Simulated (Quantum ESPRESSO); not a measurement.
# CdS (Hawleyite): pressure against volume, fitted and tested on a withheld row

System: CdS (Hawleyite), 1 Cd and 1 S in the cell, space group F-43m. From the study “CdS (Hawleyite): a mode Grüneisen parameter, worked out”.

Method: DFT LDA, scalar-relativistic, plane waves, PseudoDojo norm-conserving pseudopotentials (Quantum ESPRESSO 7.5). Settings shared by all rows: cutoff 112 Ry, 8×8×8 k-mesh, fixed occupations, SCF threshold 1.00e-12 Ry.

Each row is one run; the cell is scaled evenly and the fractional positions agree within 0.0002.

Computed values, one withheld (times on 4 MPI ranks of Arm Neoverse V1, shared host):

```tsv
volume (Å³/atom)	pressure (GPa)	time
22.45	4.850	23 s
23.167	2.223	23 s
23.883	?	22 s
24.6	-1.875	23 s
25.316	-3.460	24 s
```

Fit the rows given and predict the pressure at volume = 23.883 Å³/atom.

**Law.** The bulk modulus is B = −dP/d ln V, and it changes with volume, so the pressure is fitted as a parabola in u = ln(V/23.883). In symbols, P = c0 + c1 u + c2 u², with pressure in GPa.

**Fit.** Least squares on 4 rows gives c0 = 0.0022331, c1 = -68.5067 and c2 = 157.685.

```tsv
volume (Å³/atom)	u	computed	fit	computed − fit
22.45	-0.061876	4.850	4.8449	0.0051
23.167	-0.030438	2.223	2.2335	-0.0105
24.6	0.02958	-1.875	-1.8862	0.0112
25.316	0.05827	-3.460	-3.4542	-0.0058
```

At V = 23.883, where u = 0, the slope gives B = −dP/d ln V = 68.5 GPa. The fit crosses zero pressure at u = 3.3e-5, V = 23.88 Å³/atom.

**Prediction.** At volume = 23.883 Å³/atom, u = 0, so the law predicts 0.0022 GPa. The computed value is 0.002 GPa, within one unit of its last digit of the prediction. The row lies between fitted rows, so this is an interpolation.

[Host names and launcher messages were left out of these logs when they were recorded.]

[Logs are printed without paths, hosts, clocks, repeated set-up lines and the standing remarks that a program may print on its own settings, such as how far it seeks lower states.]

[Hosts, paths, dates, database ids (printed as entryN), source tags and the programs' standing remarks are cut or masked in the printed files.]
